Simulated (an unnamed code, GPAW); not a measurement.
# Cost against accuracy in the optics of ZrS2 (model structure), part 2 of 2

Settings are changed, step by step, from a base run on ZrS2 (model structure). The structure is a model built here, which may or may not match a known phase. The cell is first relaxed with the unnamed code.

GPAW 26.7.0; DFT, LDA, plane-wave PAW (GPAW data sets), scalar-relativistic, RPA, optical limit.

So far. Step 5 (Dielectric function, RPA): The absorbance of the free sheet, E ∥ x has a distinct peak at 2.36 eV.  Step 7 (Tetrahedron sum): The static polarisability goes from 4.69 to 4.60 Å.

## Step 8: A changed input

In this try the input is made faulty on purpose, to show what that does.

The input, df.py:

```python
from gpaw.response.df import DielectricFunction

df = DielectricFunction('full.gpw', frequencies={'type': 'nonlinear', 'domega0': 0.03, 'omega2': 8},
                        ecut=50,
                        eta=0.005,
                        nbands=25,
                        truncation='2D',
                        txt='df.txt')
for direction in ['x']:
    df.get_polarizability(xc='RPA', direction=direction, filename=f'df_{direction}.csv')
```

Started as:

```bash
$ OMP_NUM_THREADS=1 python df.py
```

Numbers of over 12 decimals in the logs are rounded to 6 here.

What it wrote:

```text
Using integrator: PointIntegrator
NonLinearFrequencyDescriptor(from 0.000 to 59.990 eV, 488 points)
Nonperiodic BCs:  [False False  True]
Using integrator: PointIntegrator
NonLinearFrequencyDescriptor(from 0.000 to 59.990 eV, 488 points)
Nonperiodic BCs:  [False False  True]

Calculating chi0 body with:
    Ground state adapter containing:
    Number of spins: 1
    Number of kpoints: 324
    Number of irreducible kpoints: 164
    Number of completely occupied states: 12
    Number of partially occupied states: 12

    Linear response parametrization:
    q_c: [0.0, 0.0, 0.0]
    Number of frequency points: 488
    Planewave cutoff: 50.0
    Number of bands: 25
    Number of planewaves: 165
    Broadening (eta): 0.005

Integrating chi0 body.

Symmetries of q_c:
    Direct symmetries (Uq -> q): 2
    Indirect symmetries (TUq -> q): 0
In total 2 allowed symmetries.

164 groups of equivalent kpoints. 49.382716% reduction.

Integral kind: spectral function

Calculating chi0 optical extensions with:
    Ground state adapter containing:
    Number of spins: 1
    Number of kpoints: 324
    Number of irreducible kpoints: 164
    Number of completely occupied states: 12
    Number of partially occupied states: 12

    Linear response parametrization:
    Number of frequency points: 488
    Planewave cutoff: 50.0
    Number of bands: 25
    Number of planewaves: 165
    Broadening (eta): 0.005
Integrating chi0 head and wings.

Symmetries of q_c:
    Direct symmetries (Uq -> q): 2
    Indirect symmetries (TUq -> q): 0
In total 2 allowed symmetries.

164 groups of equivalent kpoints. 49.382716% reduction.

Integral kind: spectral function wings
```

The run finished. A setting was moved off its sound value on purpose, so it serves as a test and not as the result.

The fault put into the input: a broadening far under the mesh's level spacing.

The cure is to go back to the base run's input.

The static polarisability goes from 4.69 to 4.71 Å. The lines are 0.005 eV wide here and 0.15 eV there, which moves peaks by itself.

The absorbance of the free sheet has structure finer than the step of the table below, so its rows give means over 0.2 eV, whole bins alone (the curve runs from 0 to 5.61 eV). Peaks (eV: height): sound run 2.36: 10.8; this run 2.06: 11.1, 2.28: 20.5, 2.39: 20.8, 2.55: 21.3, 4.98: 18.8, 5.17: 21.7, 5.37: 18.0.

The runs together. Absorbance of the free sheet against photon energy; means over each step:

| photon energy (eV) | sound run (%) | this run (%) |
| --- | --- | --- |
| 0.2 | 0.00513 | 1.7e-4 |
| 0.4 | 0.0203 | 6.8e-4 |
| 0.6 | 0.0495 | 0.00167 |
| 0.8 | 0.101 | 0.00342 |
| 1.0 | 0.193 | 0.00663 |
| 1.2 | 0.383 | 0.0137 |
| 1.4 | 0.884 | 0.0651 |
| 1.6 | 2.06 | 1.38 |
| 1.8 | 4.01 | 3.43 |
| 2.0 | 6.94 | 8.82 |
| 2.2 | 9.70 | 12.7 |
| 2.4 | 10.7 | 12.1 |
| 2.6 | 8.42 | 9.02 |
| 2.8 | 5.50 | 2.92 |
| 3.0 | 5.17 | 5.24 |
| 3.2 | 4.48 | 4.46 |
| 3.4 | 3.32 | 1.46 |
| 3.6 | 3.52 | 2.49 |
| 3.8 | 4.26 | 3.72 |
| 4.0 | 5.11 | 4.15 |
| 4.2 | 6.70 | 8.35 |
| 4.4 | 7.04 | 6.44 |
| 4.6 | 7.31 | 7.26 |
| 4.8 | 8.34 | 6.62 |
| 5.0 | 10.6 | 11.1 |
| 5.2 | 12.1 | 13.4 |
| 5.4 | 12.4 | 12.7 |

## Step 9: Scissors of 1 eV

A scissors shift moves all empty bands up rigidly, as a cheap stand-in for the quasiparticle correction.

df.py, as its differences from that of step 8:

```diff
@@ -4,5 +4,6 @@
                         ecut=50,
-                        eta=0.005,
+                        eta=0.15,
                         nbands=25,
                         truncation='2D',
+                        eshift=1,
                         txt='df.txt')
```

Started as:

```bash
$ OMP_NUM_THREADS=1 python df.py
```

What it wrote:

```text
Using integrator: PointIntegrator
NonLinearFrequencyDescriptor(from 0.000 to 59.990 eV, 488 points)
Nonperiodic BCs:  [False False  True]
Using integrator: PointIntegrator
NonLinearFrequencyDescriptor(from 0.000 to 59.990 eV, 488 points)
Nonperiodic BCs:  [False False  True]

Calculating chi0 body with:
    Ground state adapter containing:
    Number of spins: 1
    Number of kpoints: 324
    Number of irreducible kpoints: 164
    Number of completely occupied states: 12
    Number of partially occupied states: 12

    Linear response parametrization:
    q_c: [0.0, 0.0, 0.0]
[...]
Calculating chi0 optical extensions with:
    Ground state adapter containing:
    Number of spins: 1
    Number of kpoints: 324
    Number of irreducible kpoints: 164
    Number of completely occupied states: 12
    Number of partially occupied states: 12

    Linear response parametrization:
    Number of frequency points: 488
    Planewave cutoff: 50.0
    Number of bands: 25
    Number of planewaves: 165
    Broadening (eta): 0.15
Integrating chi0 head and wings.

Symmetries of q_c:
    Direct symmetries (Uq -> q): 2
    Indirect symmetries (TUq -> q): 0
In total 2 allowed symmetries.

164 groups of equivalent kpoints. 49.382716% reduction.

Integral kind: spectral function wings
```

Numbers from this step:

| Item | Value |
| --- | --- |
| static polarisability along x | 3.628 Å |
| strongest absorbance peak | 3.344 eV |
| peak absorbance | 14.80 % |

The runs together. Absorbance of the free sheet against photon energy; read off at these points:

| photon energy (eV) | base run (%) | scissors of 1 eV (%) |
| --- | --- | --- |
| 0.00 | 0 | 0 |
| 0.20 | 0.00470 | 0.00163 |
| 0.40 | 0.0197 | 0.00664 |
| 0.60 | 0.0485 | 0.0155 |
| 0.80 | 0.0989 | 0.0290 |
| 1.00 | 0.189 | 0.0485 |
| 1.20 | 0.371 | 0.0764 |
| 1.40 | 0.844 | 0.117 |
| 1.60 | 2.03 | 0.176 |
| 1.80 | 3.92 | 0.268 |
| 2.00 | 7.01 | 0.424 |
| 2.20 | 9.81 | 0.724 |
| 2.36 | 10.8 | 1.26 |
| 2.40 | 10.8 | 1.49 |
| 2.60 | 8.46 | 3.32 |
| 2.80 | 5.36 | 6.04 |
| 3.00 | 5.20 | 10.2 |
| 3.20 | 4.51 | 13.7 |
| 3.34 | 3.50 | 14.8 |
| 3.40 | 3.25 | 14.7 |
| 3.60 | 3.49 | 11.5 |
| 3.80 | 4.26 | 7.25 |
| 4.00 | 5.05 | 6.93 |
| 4.20 | 6.81 | 5.94 |
| 4.40 | 7.00 | 4.24 |
| 4.60 | 7.32 | 4.48 |
| 4.80 | 8.24 | 5.39 |
| 5.00 | 10.7 | 6.29 |
| 5.20 | 12.2 | 8.32 |
| 5.40 | 12.4 | 8.52 |
| 5.60 | 13.4 | 8.82 |

The static polarisability goes from 4.69 to 3.63 Å.

## Step 10: Result

Missteps, static runs and runs along another axis are left out of this table.

The series side by side:

| no. | run | static polarisability along x (Å) |
| --- | --- | --- |
| 1 | dielectric function, RPA | 4.695 |
| 2 | tetrahedron sum | 4.596 |
| 3 | scissors of 1 eV | 3.628 |

## Step 11: What came out

```
static polarisability along x : 4.69 Å
```

The static polarisability, missteps apart, moves most in “scissors of 1 eV” (-23 %) and “tetrahedron sum” (-2 %). On the mesh the gap is 0.97 eV and the least direct gap 1.56 eV, so on this mesh the band edges lie at different points. Across the runs of step 10 the static polarisability along x runs from 3.63 Å (scissors of 1 eV) to 4.69 Å (dielectric function, RPA). Excitons and phonon-assisted transitions are missing; LDA gaps are as a rule too small, which pulls the onset down and the polarisability up. The sum runs over mesh points, so small or evenly spaced maxima can still be ripples of the mesh. The curves end at 6 eV, about where the summed bands run out. GPAW gives the polarisability directly, with the Coulomb interaction cut off across the sheet. In this version of GPAW the matrix elements of the optical limit are incomplete, which can lower ε − 1 by up to a tenth where first-row anions or d states rule, and shift it by more in d metals.

[Machine, clock and banner lines and Python warnings are left out of the logs.]

[Logs are printed without paths, hosts, clocks, repeated set-up lines and the standing remarks that a program may print on its own settings, such as how far it seeks lower states.]

[Hosts, paths, dates, database ids (printed as entryN), source tags and the programs' standing remarks are cut or masked in the printed files.]
